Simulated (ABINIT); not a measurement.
# Excitons of SnS (Aem2) on ever denser meshes, part 3 of 3

How far does the k mesh set the exciton binding of SnS (Aem2)?

ABINIT 10.8.3; LDA and many-body steps on it, plane waves. Known limits of the many-body steps: not at the basis limit; exchange with frozen shells missing; no spin-orbit coupling; coarse k mesh; bindings not settled in the k mesh.

So far. Step 12 (Empty states on the mesh, 2×4×4 mesh, 36 bands): On this mesh the gap is 1.650 eV.

## 14. Negative scissors

Level of this step: Bethe-Salpeter equation on LDA with a scissors shift, plane waves, norm-conserving pseudopotentials (ABINIT).

run.abi reads:

```
acell 3*1.0 Angstrom
rprim 
  11.015137520000 0.000000000000 0.000000000000
  0.000000000000 2.891298841000 2.939976987200
  0.000000000000 -2.891298841000 2.939976987200
ntypat 2
znucl 50 16
natom 4
typat 1 1 2 2
xred 
  0.133134640000 0.237316220000 0.737316220000
  0.866865360000 0.737316220000 0.237316220000
  0.097744020000 0.786683780000 0.286683780000
  0.902255980000 0.286683780000 0.786683780000
pp_dirpath "pseudos"
pseudos "Sn.upf, S.upf"
ecut 32
ngkpt 1 2 2
nshiftk 1
shiftk 0 0 0
kptopt 1
chksymbreak 0
istwfk *1
occopt 1
irdwfk 1
optdriver 99
bs_calctype 1
mbpt_sciss -3.0 eV
bs_loband 17
nband 24
bs_exchange_term 1
bs_coulomb_term 11
bs_coupling 0
bs_algorithm 1
bs_freq_mesh 0 2 0.05 eV
zcut 0.15 eV
ecuteps 3.6
ecutwfn 16
inclvkb 2
irdscr 1
indata_prefix "in"
outdata_prefix "out"
tmpdata_prefix "tmp"
```

The run is started by

```
> OMP_NUM_THREADS=1 mpirun -n 4 abinit run.abi > log
```

Numbers of over 12 decimals in the logs are rounded to 6 here.

Output:

```text
.Version 10.8.3 of ABINIT. v10.8.2 released Aug 2026.

 Symmetries : space group Ab m 2 (# 39); Bravais oC (1-face-center ortho.)
[... echo of the input left out ...]
== DATASET  1 ==================================================================
-   mpi_nproc: 4, omp_nthreads: 1 (-1 if OMP is not activated)

--- !DatasetInfo
iteration_state: {dtset: 1, }
dimensions: {natom: 4, nkpt: 3, mband: 24, nsppol: 1, nspinor: 1, nspden: 1, mpw: 3872, }
cutoff_energies: {ecut:  16.0, pawecutdg:  -1.0, }
electrons: {nelect:   4.00000000E+01, charge:   0.00000000E+00, occopt:   1.00000000E+00, tsmear:   1.00000000E-02, }

 Exciton: Calculation of dielectric properties by solving the Bethe-Salpeter equation
 in frequency domain and reciprocal space on a transitions basis set.
 Based on a program developed by L. Reining, V. Olevano, F. Sottile,
 S. Albrecht, and G. Onida. Incorporated in ABINIT by M. Giantomassi.

.Using double precision arithmetic ; gwpc =  8

[... cell and pseudopotentials left out ...]
--------------------------------------------------------------------------------

 ==== K-mesh for the wavefunctions ====
 Number of points in the irreducible wedge :     3
[... list of points left out ...]
 Together with  4 symmetry operations and time-reversal symmetry
 yields     4 points in the full Brillouin Zone.

 ==== Q-mesh for the screening function ====
 Number of points in the irreducible wedge :     3
[... list of points left out ...]
 Together with  4 symmetry operations and time-reversal symmetry
 yields     4 points in the full Brillouin Zone.

 vcoul_init : cutoff-mode = AUXILIARY_FUNCTION
 q-points for optical limit:   1
     1)      0.000010    0.000020    0.000030
 setmesh: FFT mesh size selected  =    60x   24x   24
[...]
q = (  0.000000  0.869585 -0.869585) [r.l.u.]
 q = (  0.000000  0.884225  0.884225) [r.l.u.]
 Number of electrons calculated from density =   39.8189; Expected =   40.0000
 average of density, n =  0.031509
 r_s =    1.9641
 omega_plasma =   17.1227 [eV]

. Writing resonant excitonic Hamiltonian on file out_BSR; file size=   0.00 [Gb].
 Direct diagonalization of the resonant excitonic Hamiltonian, Matrix size= 64
. Using LAPACK sequential version.
 Excitonic eigenvalues in eV up to n=   32
********** -83.79393  -0.64997  -0.63602  -0.63088  -0.61664  -0.61193  -0.59536
  -0.58775  -0.56132  -0.54014  -0.53334  -0.48690  -0.37684  -0.35363  -0.32463
  -0.30769  -0.28994  -0.25314  -0.22947  -0.21821  -0.20991  -0.11273  -0.07679
   0.08061   0.26072   0.36082   0.63686   0.66791   0.69509   0.70695   0.72098

 First excitonic eigenvalue= ******* [eV]
 Last  excitonic eigenvalue= 2613.38 [eV]

 GW  direct gap       0.00  0.00 [eV]
 EXC direct gap       0.08  0.00 [eV]
 EXC binding energy  -0.08  0.00 [eV]

 Excitonic eigenvalues up to the GW energy gap [eV]

 Macroscopic dielectric function:
 omega [eV] <KS_RPA_nlf>  <GW_RPA_nlf>  <BSE>
   0.0000   5.5670   0.0000  14.6359   0.0000 -17.1951   0.0000
   0.0500   5.5683   0.0076  14.6988   1.4454 -16.0330  -4.9488
   0.1000   5.5721   0.0152  14.8442   3.1160 -13.1051  -8.4905
[...]
0.4000   5.6488   0.0637  -0.1922  11.0294   0.7234 -10.3763
   0.4500   5.6712   0.0726  -1.4972   7.8722   1.5655  -9.5140

 Writing KS-RPA macroscopic dielectric function without local fields to file: out_RPA_NLF_MDF
 Writing GW-RPA macroscopic dielectric function without local fields to file: out_GW_NLF_MDF
 Writing EXC Macroscopic dielectric function to file: out_EXC_MDF

== END DATASET(S) ==============================================================
================================================================================

 -outvars: echo values of variables after computation  --------
           etotal      0.0000000000E+00
            nband          24
             nkpt           3
          spgroup          39
 [... the other variables as echoed above ...]

 Calculation completed.
```

Run time: 4.4 s. Hardware: 4 MPI ranks of Intel Xeon Platinum 8488C (Sapphire Rapids), shared host; peak memory 0.41 GiB.

The run ended normally, though the input holds a fault or crude settings.

The fault put into this input: negative scissors.

## 15. The runs together

Times are wall times on 4 MPI ranks of Intel Xeon Platinum 8488C (Sapphire Rapids), shared host, good to a factor of about two.

```tsv
run	mesh	transitions	broadening (eV)	direct gap (eV)	lowest state (eV)	binding (eV)	mesh cell's term (eV)	tallest peak (eV)	height	time
excitons	1×2×2	224	0.15	2.389	1.699	0.690	0.680	3.20	17.9	8.4 s
triplet (no exchange term)	1×2×2	144	0.15	2.389	1.483	0.906	0.680	-	-	6 s
beyond Tamm-Dancoff	1×2×2	144	0.15	2.389	1.680	0.709	0.680	3.20	17.2	7.2 s
RPA with local fields (no direct term)	1×2×2	224	0.15	2.389	-	-	-	4.15	7.44	5.7 s
model screening	1×2×2	224	0.15	2.389	-	-	0.680	3.25	18.8	8.9 s
denser, shifted k mesh (1×4×4)	1×4×4	896	0.15	2.544	-	-	0.428	2.55	12.4	63 s
denser, shifted k mesh (2×4×4)	2×4×4	1792	0.15	2.443	-	-	0.340	2.55	12.3	3.9 min
```

## 16. Summary of results

| Quantity | Value |
| --- | --- |
| excitons | lowest state 1.699 eV (not settled in the k mesh) |
| triplet (no exchange term) | lowest state 1.483 eV (not settled in the k mesh) |
| beyond Tamm-Dancoff | lowest state 1.680 eV (not settled in the k mesh) |
| RPA with local fields (no direct term) | tallest peak 4.2 eV |
| model screening | tallest peak 3.2 eV |
| denser, shifted k mesh (1×4×4) | tallest peak 2.5 eV |
| denser, shifted k mesh (2×4×4) | tallest peak 2.5 eV |

In words: On the 1×2×2 mesh the lowest exciton lies at 1.699 eV, 0.690 eV below the direct gap; one cell of the mesh carries a screened Coulomb term of 0.68 eV by a cubic estimate, rough for this lattice, so this binding is not shown settled. Triplet (no exchange term), against «excitons (1×2×2)»: the lowest state moves by −0.216 eV (keys changed: bs_loband, nband, bs_exchange_term and bs_freq_mesh). Triplets are dark. Beyond Tamm-Dancoff, against «excitons (1×2×2)»: the lowest state moves by −0.019 eV (keys changed: bs_loband, nband, bs_coupling and bs_freq_mesh). RPA with local fields (no direct term), against «excitons (1×2×2)»: the tallest peak goes from 3.20 eV to 4.15 eV (keys changed: bs_coulomb_term, bs_algorithm, bs_haydock_niter and bs_haydock_tol). Model screening, against «excitons (1×2×2)»: the tallest peak goes from 3.20 eV to 3.25 eV (keys changed: bs_coulomb_term, bs_algorithm, irdscr, mdf_epsinf, irdden, bs_haydock_niter and bs_haydock_tol). Denser, shifted k mesh (1×4×4), against «model screening (1×2×2)»: the tallest peak goes from 3.25 eV to 2.55 eV (keys changed: ngkpt, shiftk, kptopt, bs_freq_mesh and ecuteps). Denser, shifted k mesh (2×4×4), against «denser, shifted k mesh (1×4×4)»: the tallest peak stays (keys changed: ngkpt and bs_freq_mesh). For «beyond Tamm-Dancoff» the program prints the energy to 0.01 eV alone, so further digits and smaller shifts mean nothing. A rigid shift treats all transitions alike. In the G0W0 table the openings from the upper filled bands to the empty bands at the same k run from +0.73 to +1.17 eV (median +0.95), where the shift is +0.79 eV, so peaks stand off by such differences. Lines within a few meV of each other can be one level split by numerical noise, or distinct levels. Screening is static and electronic alone, and only transitions inside the band window count. The 1×2×2 mesh is coarse for this cell, which bears on the long-range parts of exchange and screening. The norm-conserving file of at least one element keeps a d shell over frozen s and p shells of the same row. Exchange with those shells is missing from the self-energy, an error of 0.3 to 0.9 eV in cases checked, whose sign depends on which edge lies on those atoms. The many-body steps are scalar-relativistic: spin-orbit coupling is not in them.

[Paths, hosts, dates, memory and timing lines, banners, echoed tables and standing remarks are left out of the program output.]

[Logs are printed without paths, hosts, clocks, repeated set-up lines and the standing remarks that a program may print on its own settings, such as how far it seeks lower states.]

[Runs of the session that timed out or met a known fault of the program may be left out.]

[Hosts, paths, dates, database ids (printed as entryN), source tags and the programs' standing remarks are cut or masked in the printed files.]

[G0W0 gaps are taken among the corrected bands and points alone; a level outside them can change the order at an edge.]

[Where the unnamed code stands beside ABINIT at settings called matched, ABINIT's density can come from a denser mesh and the files from another edition; pairs whose starting gaps differed by over 0.03 eV were left out, so agreement reads better than it is.]
